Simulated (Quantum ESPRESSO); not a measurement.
# K2Se: deformation potentials from strained cells

What does a small strain do to the gap and valleys of K2Se? The cell was relaxed beforehand at this level; its volume lies 10.2 % under that of the starting entry.

Main program and level: Quantum ESPRESSO 7.5; DFT LDA, scalar-relativistic, plane waves, GBRV ultrasoft pseudopotentials.

This is a report of a sequence of runs, with most program output left out.

### Step 1. The starting structure

It takes space group Fm-3m (No. 225, cubic). Conventional cell: a = 7.407 Å, b = 7.407 Å, c = 7.407 Å, α = 90.00°, β = 90.00°, γ = 90.00°. Nearest to K lie 4 Se at 3.21 Å. Nearest to Se lie 8 K at 3.21 Å. Farther neighbours and most contacts between anions are not listed.

### Step 2. Ground state

The self-consistent density of the unstrained cell, on which its band runs build.

Input file scf.in:

```
 &control
    calculation='scf',
    prefix='x',
    outdir='./tmp',
    pseudo_dir='./pseudo',
    tprnfor=.true.,
    tstress=.true.,
 /
 &system
    ibrav=0,
    nat=3,
    ntyp=2,
    ecutwfc=40.0,
    ecutrho=240.0,
    occupations='fixed',
    nbnd=14,
 /
 &electrons
    conv_thr=1.0d-12,
    mixing_beta=0.7,
    electron_maxstep=100,
 /
ATOMIC_SPECIES
 K      39.0983  K.upf
 Se     78.9710  Se.upf
CELL_PARAMETERS angstrom
     0.000000000    3.703401391    3.703401391
     3.703401391    0.000000000    3.703401391
     3.703401391    3.703401391    0.000000000
ATOMIC_POSITIONS crystal
 K      0.250000000   0.250000000   0.250000000
 K      0.750000000   0.750000000   0.750000000
 Se     0.000000000   0.000000000   0.000000000
K_POINTS automatic
 6 6 6 0 0 0
```

Launch:

```console
> OMP_NUM_THREADS=1 mpirun -n 4 pw.x -nk 4 -in scf.in > scf.out
```

Run time: 13 s. Hardware: 4 MPI ranks of Arm Neoverse V2, shared host; peak memory 0.1 GiB.

Numbers from this step:

- free energy: -2141.0226 eV
- energy per atom: -713.6742 eV
- volume per atom: 33.86 Å³
- pressure: -0.4020 GPa
- gap on the ground-state mesh: 2.110 eV

At this level the gap is 2.11 eV on the k-mesh of the self-consistent run, which can miss the band edges.

### Step 3. Effective masses

Central differences along 13 directions give the curvature at each extremum. Two step lengths are used, which the caption names.

Input file bands.in:

```
 &control
  verbosity = 'high'
    calculation='bands',
    prefix='x',
    outdir='./tmp',
    pseudo_dir='./pseudo',
 /
 &system
  nbnd = 21
    ibrav=0,
    nat=3,
    ntyp=2,
    ecutwfc=40.0,
    ecutrho=240.0,
    occupations='fixed',
 /
 &electrons
  diago_full_acc = .true.
  diago_thr_init = 1.0d-9
    conv_thr=1.0d-12,
    mixing_beta=0.7,
    electron_maxstep=100,
 /
ATOMIC_SPECIES
 K      39.0983  K.upf
 Se     78.9710  Se.upf
CELL_PARAMETERS angstrom
     0.000000000    3.703401391    3.703401391
     3.703401391    0.000000000    3.703401391
     3.703401391    3.703401391    0.000000000
ATOMIC_POSITIONS crystal
 K      0.250000000   0.250000000   0.250000000
 K      0.750000000   0.750000000   0.750000000
 Se     0.000000000   0.000000000   0.000000000
K_POINTS crystal
 106
   0.000000000  0.000000000  0.000000000 1
   0.000000000  0.004715317  0.004715317 1
   0.004715317  0.000000000  0.004715317 1
   0.004715317  0.004715317  0.000000000 1
   0.003334233  0.003334233  0.006668465 1
  -0.003334233  0.003334233  0.000000000 1
   0.003334233  0.006668465  0.003334233 1
  -0.003334233  0.000000000  0.003334233 1
      [... 98 more points cut here ...]
```

Launch:

```console
> OMP_NUM_THREADS=1 mpirun -n 4 pw.x -nk 4 -in bands.in > bands.out
```

Run time: 55 s. Hardware: 4 MPI ranks; peak memory 0.09 GiB.

Numbers from this step:

- gap: 2.11 eV
- least direct gap at the extrema: 2.359 eV

Principal masses from central differences at 0.008 and 0.03 1/Å; none where several bands meet, where no mass tensor could be fitted or where the gap at the point is too small for a parabola; 0.04 and 0.08 1/Å away from Γ, extrapolated to zero step, since the plane-wave count jumps with k. Band extrema:

```
      band  point  k1   k2   k3  valleys in the zone  degeneracy  E - E_VBM (eV)  direct gap there (eV)  m1 (m_e)  m2 (m_e)  m3 (m_e)  DOS mass of one valley (m_e)  conductivity mass (m_e)  non-parabolicity (1/eV)
conduction      Γ   0    0    0                    1           1            2.11                  2.359     0.301     0.301     0.301                         0.301                    0.301                        -
   valence      X   0  0.5  0.5                    3           2               0                  3.173         -         -         -                             -                        -                        -
```

The refined gap is 2.110 eV, within a few meV of the value on the ground-state mesh.

### Step 4. Ground state of the strained cell: uniform, +1 %

Uniform scaling of the cell gives the volume potentials and the stiffness against it.

The cell differs from the one that the last finished run ended in (a 5.237 → 5.290 Å, b 5.237 → 5.290 Å, c 5.237 → 5.290 Å).

scf.in: that of step 2 with these lines changed.

```diff
@@ -18,3 +18,3 @@
  &electrons
-    conv_thr=1.0d-12,
+    conv_thr=1.0d-10,
     mixing_beta=0.7,
@@ -26,5 +26,5 @@
 CELL_PARAMETERS angstrom
-     0.000000000    3.703401391    3.703401391
-     3.703401391    0.000000000    3.703401391
-     3.703401391    3.703401391    0.000000000
+     0.000000000    3.740435405    3.740435405
+     3.740435405    0.000000000    3.740435405
+     3.740435405    3.740435405    0.000000000
 ATOMIC_POSITIONS crystal
@@ -34,2 +34,2 @@
 K_POINTS automatic
- 6 6 6 0 0 0
+ 4 4 4 0 0 0
```

Launch:

```console
> OMP_NUM_THREADS=1 mpirun -n 4 pw.x -nk 4 -in scf.in > scf.out
```

It took 8.6 s on 4 MPI ranks; peak memory 0.21 GiB.

A gap read on the k-mesh alone can miss the band edges.

### Step 5. Strained cell: uniform, +1 %

The levels at the band extrema in this cell.

Input file bands.in:

```
 &control
  verbosity = 'high'
    calculation='bands',
    prefix='x',
    outdir='./tmp',
    pseudo_dir='./pseudo',
 /
 &system
  nbnd = 19
    ibrav=0,
    nat=3,
    ntyp=2,
    ecutwfc=40.0,
    ecutrho=240.0,
    occupations='fixed',
 /
 &electrons
  diago_full_acc = .true.
  diago_thr_init = 1.0d-9
    conv_thr=1.0d-10,
    mixing_beta=0.7,
    electron_maxstep=100,
 /
ATOMIC_SPECIES
 K      39.0983  K.upf
 Se     78.9710  Se.upf
CELL_PARAMETERS angstrom
     0.000000000    3.740435405    3.740435405
     3.740435405    0.000000000    3.740435405
     3.740435405    3.740435405    0.000000000
ATOMIC_POSITIONS crystal
 K      0.250000000   0.250000000   0.250000000
 K      0.750000000   0.750000000   0.750000000
 Se     0.000000000   0.000000000   0.000000000
K_POINTS crystal
 4
   0.000000000  0.000000000  0.000000000 1
   0.000000000  0.500000000  0.500000000 1
   0.500000000  0.000000000  0.500000000 1
   0.500000000  0.500000000  0.000000000 1
```

Launch:

```console
> OMP_NUM_THREADS=1 mpirun -n 4 pw.x -nk 4 -in bands.in > bands.out
```

It took 3.5 s on 4 MPI ranks; peak memory 0.21 GiB; 14 s of CPU time.

From the highest filled level of the list; bands 1 to 12 are filled. Levels at the listed points:

```
 k1   k2   k3  band 10 (eV)  band 11 (eV)  band 12 (eV)  band 13 (eV)  band 14 (eV)  band 15 (eV)
  0    0    0       -0.2158       -0.2158       -0.2158         2.048         5.159         5.159
  0  0.5  0.5       -0.8977             0             0          3.18         4.866         6.279
0.5    0  0.5       -0.8977             0             0          3.18         4.866         6.279
0.5  0.5    0       -0.8977             0             0          3.18         4.866         6.279
```

### Step 6. Ground state of the strained cell: uniform, -1 %

The opposite sign, so that central differences cancel the even orders.

The cell differs from the one that the last finished run ended in (a 5.290 → 5.185 Å, b 5.290 → 5.185 Å, c 5.290 → 5.185 Å).

scf.in: that of step 4 with these lines changed.

```diff
@@ -26,5 +26,5 @@
 CELL_PARAMETERS angstrom
-     0.000000000    3.740435405    3.740435405
-     3.740435405    0.000000000    3.740435405
-     3.740435405    3.740435405    0.000000000
+     0.000000000    3.666367377    3.666367377
+     3.666367377    0.000000000    3.666367377
+     3.666367377    3.666367377    0.000000000
 ATOMIC_POSITIONS crystal
```

Launch:

```console
> OMP_NUM_THREADS=1 mpirun -n 4 pw.x -nk 4 -in scf.in > scf.out
```

The job ended after 6.5 s (4 MPI ranks; peak memory 0.21 GiB).

The run ends at a pressure of 0.30 GPa.

### Step 7. Strained cell: uniform, -1 %

bands.in: that of step 5 with these lines changed.

```diff
@@ -27,5 +27,5 @@
 CELL_PARAMETERS angstrom
-     0.000000000    3.740435405    3.740435405
-     3.740435405    0.000000000    3.740435405
-     3.740435405    3.740435405    0.000000000
+     0.000000000    3.666367377    3.666367377
+     3.666367377    0.000000000    3.666367377
+     3.666367377    3.666367377    0.000000000
 ATOMIC_POSITIONS crystal
```

Launch:

```console
> OMP_NUM_THREADS=1 mpirun -n 4 pw.x -nk 4 -in bands.in > bands.out
```

It took 3.1 s on 4 MPI ranks; peak memory 0.21 GiB.

From the highest filled level of the list; bands 1 to 12 are filled. Levels at the listed points:

```
 k1   k2   k3  band 10 (eV)  band 11 (eV)  band 12 (eV)  band 13 (eV)  band 14 (eV)  band 15 (eV)
  0    0    0        -0.286        -0.286        -0.286         2.171         5.139         5.139
  0  0.5  0.5       -0.9763             0             0         3.161         4.955         6.313
0.5    0  0.5       -0.9763             0             0         3.161         4.955         6.313
0.5  0.5    0       -0.9763             0             0         3.161         4.955         6.313
```

### Step 8. Ground state of the strained cell: along z, +1 %

A stretch along z lowers the symmetry: it can split degenerate edges and shift valleys on the z axis against those on x and y.

The cell differs from the one that the last finished run ended in (a 5.185 → 5.264 Å, b 5.185 → 5.264 Å, c 5.185 → 5.237 Å, γ 60.0 → 59.7°).

scf.in: that of step 6 with these lines changed.

```diff
@@ -26,5 +26,5 @@
 CELL_PARAMETERS angstrom
-     0.000000000    3.666367377    3.666367377
-     3.666367377    0.000000000    3.666367377
-     3.666367377    3.666367377    0.000000000
+     0.000000000    3.703401391    3.740435405
+     3.703401391    0.000000000    3.740435405
+     3.703401391    3.703401391    0.000000000
 ATOMIC_POSITIONS crystal
```

Launch:

```console
> OMP_NUM_THREADS=1 mpirun -n 4 pw.x -nk 4 -in scf.in > scf.out
```

Elapsed: 13 s, on 4 MPI ranks; peak memory 0.21 GiB.

The run ends at a pressure of -0.62 GPa.

### Step 9. Strained cell: along z, +1 %

bands.in: that of step 7 with these lines changed.

```diff
@@ -27,5 +27,5 @@
 CELL_PARAMETERS angstrom
-     0.000000000    3.666367377    3.666367377
-     3.666367377    0.000000000    3.666367377
-     3.666367377    3.666367377    0.000000000
+     0.000000000    3.703401391    3.740435405
+     3.703401391    0.000000000    3.740435405
+     3.703401391    3.703401391    0.000000000
 ATOMIC_POSITIONS crystal
```

Launch:

```console
> OMP_NUM_THREADS=1 mpirun -n 4 pw.x -nk 4 -in bands.in > bands.out
```

Run time: 3.4 s. Hardware: 4 MPI ranks; peak memory 0.21 GiB.

From the highest filled level of the list; bands 1 to 12 are filled. Levels at the listed points:

```
 k1   k2   k3  band 10 (eV)  band 11 (eV)  band 12 (eV)  band 13 (eV)  band 14 (eV)  band 15 (eV)
  0    0    0       -0.2552       -0.2439       -0.2439         2.079         5.123         5.164
  0  0.5  0.5       -0.9277       -0.0181       -0.0121         3.172         4.876         6.288
0.5    0  0.5       -0.9277       -0.0181       -0.0121         3.172         4.876         6.288
0.5  0.5    0       -0.9435             0             0         3.152         4.908         6.264
```

### Step 10. Ground state of the strained cell: along z, -1 %

The same strain reversed: the difference of the two runs gives the linear term.

The cell differs from the one that the last finished run ended in (a 5.264 → 5.211 Å, b 5.264 → 5.211 Å, α 60.2 → 59.8°, β 60.2 → 59.8°, γ 59.7 → 60.3°).

scf.in: that of step 8 with these lines changed.

```diff
@@ -26,4 +26,4 @@
 CELL_PARAMETERS angstrom
-     0.000000000    3.703401391    3.740435405
-     3.703401391    0.000000000    3.740435405
+     0.000000000    3.703401391    3.666367377
+     3.703401391    0.000000000    3.666367377
      3.703401391    3.703401391    0.000000000
```

Launch:

```console
> OMP_NUM_THREADS=1 mpirun -n 4 pw.x -nk 4 -in scf.in > scf.out
```

Run time: 11 s. Hardware: 4 MPI ranks; peak memory 0.21 GiB; 42 s of CPU time.

The run ends at a pressure of -0.19 GPa.

### Step 11. Strained cell: along z, -1 %

bands.in: that of step 9 with these lines changed.

```diff
@@ -27,4 +27,4 @@
 CELL_PARAMETERS angstrom
-     0.000000000    3.703401391    3.740435405
-     3.703401391    0.000000000    3.740435405
+     0.000000000    3.703401391    3.666367377
+     3.703401391    0.000000000    3.666367377
      3.703401391    3.703401391    0.000000000
```

Launch:

```console
> OMP_NUM_THREADS=1 mpirun -n 4 pw.x -nk 4 -in bands.in > bands.out
```

Wall time 3 s (4 MPI ranks); peak memory 0.21 GiB.

From the highest filled level of the list; bands 1 to 12 are filled. Levels at the listed points:

```
 k1   k2   k3  band 10 (eV)  band 11 (eV)  band 12 (eV)  band 13 (eV)  band 14 (eV)  band 15 (eV)
  0    0    0       -0.2727       -0.2727       -0.2616         2.122         5.118          5.16
  0  0.5  0.5       -0.9624        -0.006             0         3.154         4.929         6.285
0.5    0  0.5       -0.9624        -0.006             0         3.154         4.929         6.285
0.5  0.5    0       -0.9465        -0.018        -0.018         3.175         4.898         6.312
```

### Step 12. Ground state of the strained cell: shear along [111], +1 %

A shear along [111] gives the trigonal potential and C44. The ions follow it, since the sublattices can shift against each other.

The cell differs from the one that the last finished run ended in (a 5.211 → 5.290 Å, b 5.211 → 5.290 Å, c 5.237 → 5.290 Å, α 59.8 → 58.7°, β 59.8 → 58.7°, γ 60.3 → 58.7°).

Input file relax.in:

```
 &control
    calculation='relax',
    prefix='x',
    outdir='./tmp',
    pseudo_dir='./pseudo',
    tprnfor=.true.,
    tstress=.true.,
    forc_conv_thr=1.5d-04,
    etot_conv_thr=1.0d-06,
    nstep=40,
 /
 &system
    ibrav=0,
    nat=3,
    ntyp=2,
    ecutwfc=40.0,
    ecutrho=240.0,
    occupations='fixed',
    nbnd=14,
 /
 &electrons
    conv_thr=1.0d-10,
    mixing_beta=0.7,
    electron_maxstep=100,
 /
 &ions
 /
ATOMIC_SPECIES
 K      39.0983  K.upf
 Se     78.9710  Se.upf
CELL_PARAMETERS angstrom
     0.074068028    3.740435405    3.740435405
     3.740435405    0.074068028    3.740435405
     3.740435405    3.740435405    0.074068028
ATOMIC_POSITIONS crystal
 K      0.250000000   0.250000000   0.250000000
 K      0.750000000   0.750000000   0.750000000
 Se     0.000000000   0.000000000   0.000000000
K_POINTS automatic
 4 4 4 0 0 0
```

Launch:

```console
> OMP_NUM_THREADS=1 mpirun -n 4 pw.x -nk 4 -in relax.in > relax.out
```

It took 45 s on 4 MPI ranks; peak memory 0.21 GiB; 3 min of CPU time.

The relaxation ends 0.5 meV an atom lower, with a largest force of 2.9e-5 eV/Å.

### Step 13. Strained cell: shear along [111], +1 %

bands.in: that of step 11 with these lines changed.

```diff
@@ -23,3 +23,3 @@
  /
-ATOMIC_SPECIES
+ ATOMIC_SPECIES
  K      39.0983  K.upf
@@ -27,8 +27,8 @@
 CELL_PARAMETERS angstrom
-     0.000000000    3.703401391    3.666367377
-     3.703401391    0.000000000    3.666367377
-     3.703401391    3.703401391    0.000000000
+     0.074068028    3.740435405    3.740435405
+     3.740435405    0.074068028    3.740435405
+     3.740435405    3.740435405    0.074068028
 ATOMIC_POSITIONS crystal
- K      0.250000000   0.250000000   0.250000000
- K      0.750000000   0.750000000   0.750000000
+ K      0.247896852   0.247896852   0.247896852
+ K      0.752103148   0.752103148   0.752103148
  Se     0.000000000   0.000000000   0.000000000
```

Launch:

```console
> OMP_NUM_THREADS=1 mpirun -n 4 pw.x -nk 4 -in bands.in > bands.out
```

Wall time 3.8 s (4 MPI ranks); peak memory 0.21 GiB.

From the highest filled level of the list; bands 1 to 12 are filled. Levels at the listed points:

```
 k1   k2   k3  band 10 (eV)  band 11 (eV)  band 12 (eV)  band 13 (eV)  band 14 (eV)  band 15 (eV)
  0    0    0       -0.3121       -0.2469       -0.2469         2.086         5.134         5.134
  0  0.5  0.5       -0.9564       -0.0421             0         3.151         4.889         6.275
0.5    0  0.5       -0.9564       -0.0421             0         3.151         4.889         6.275
0.5  0.5    0       -0.9564       -0.0421             0         3.151         4.889         6.275
```

(Continued in part 2 of 2.)

[Launcher and loader lines and one remark on files are left out of these logs.]

[Logs are printed without paths, hosts, clocks, repeated set-up lines and the standing remarks that a program may print on its own settings, such as how far it seeks lower states.]

[Hosts, paths, dates, database ids (printed as entryN), source tags and the programs' standing remarks are cut or masked in the printed files.]
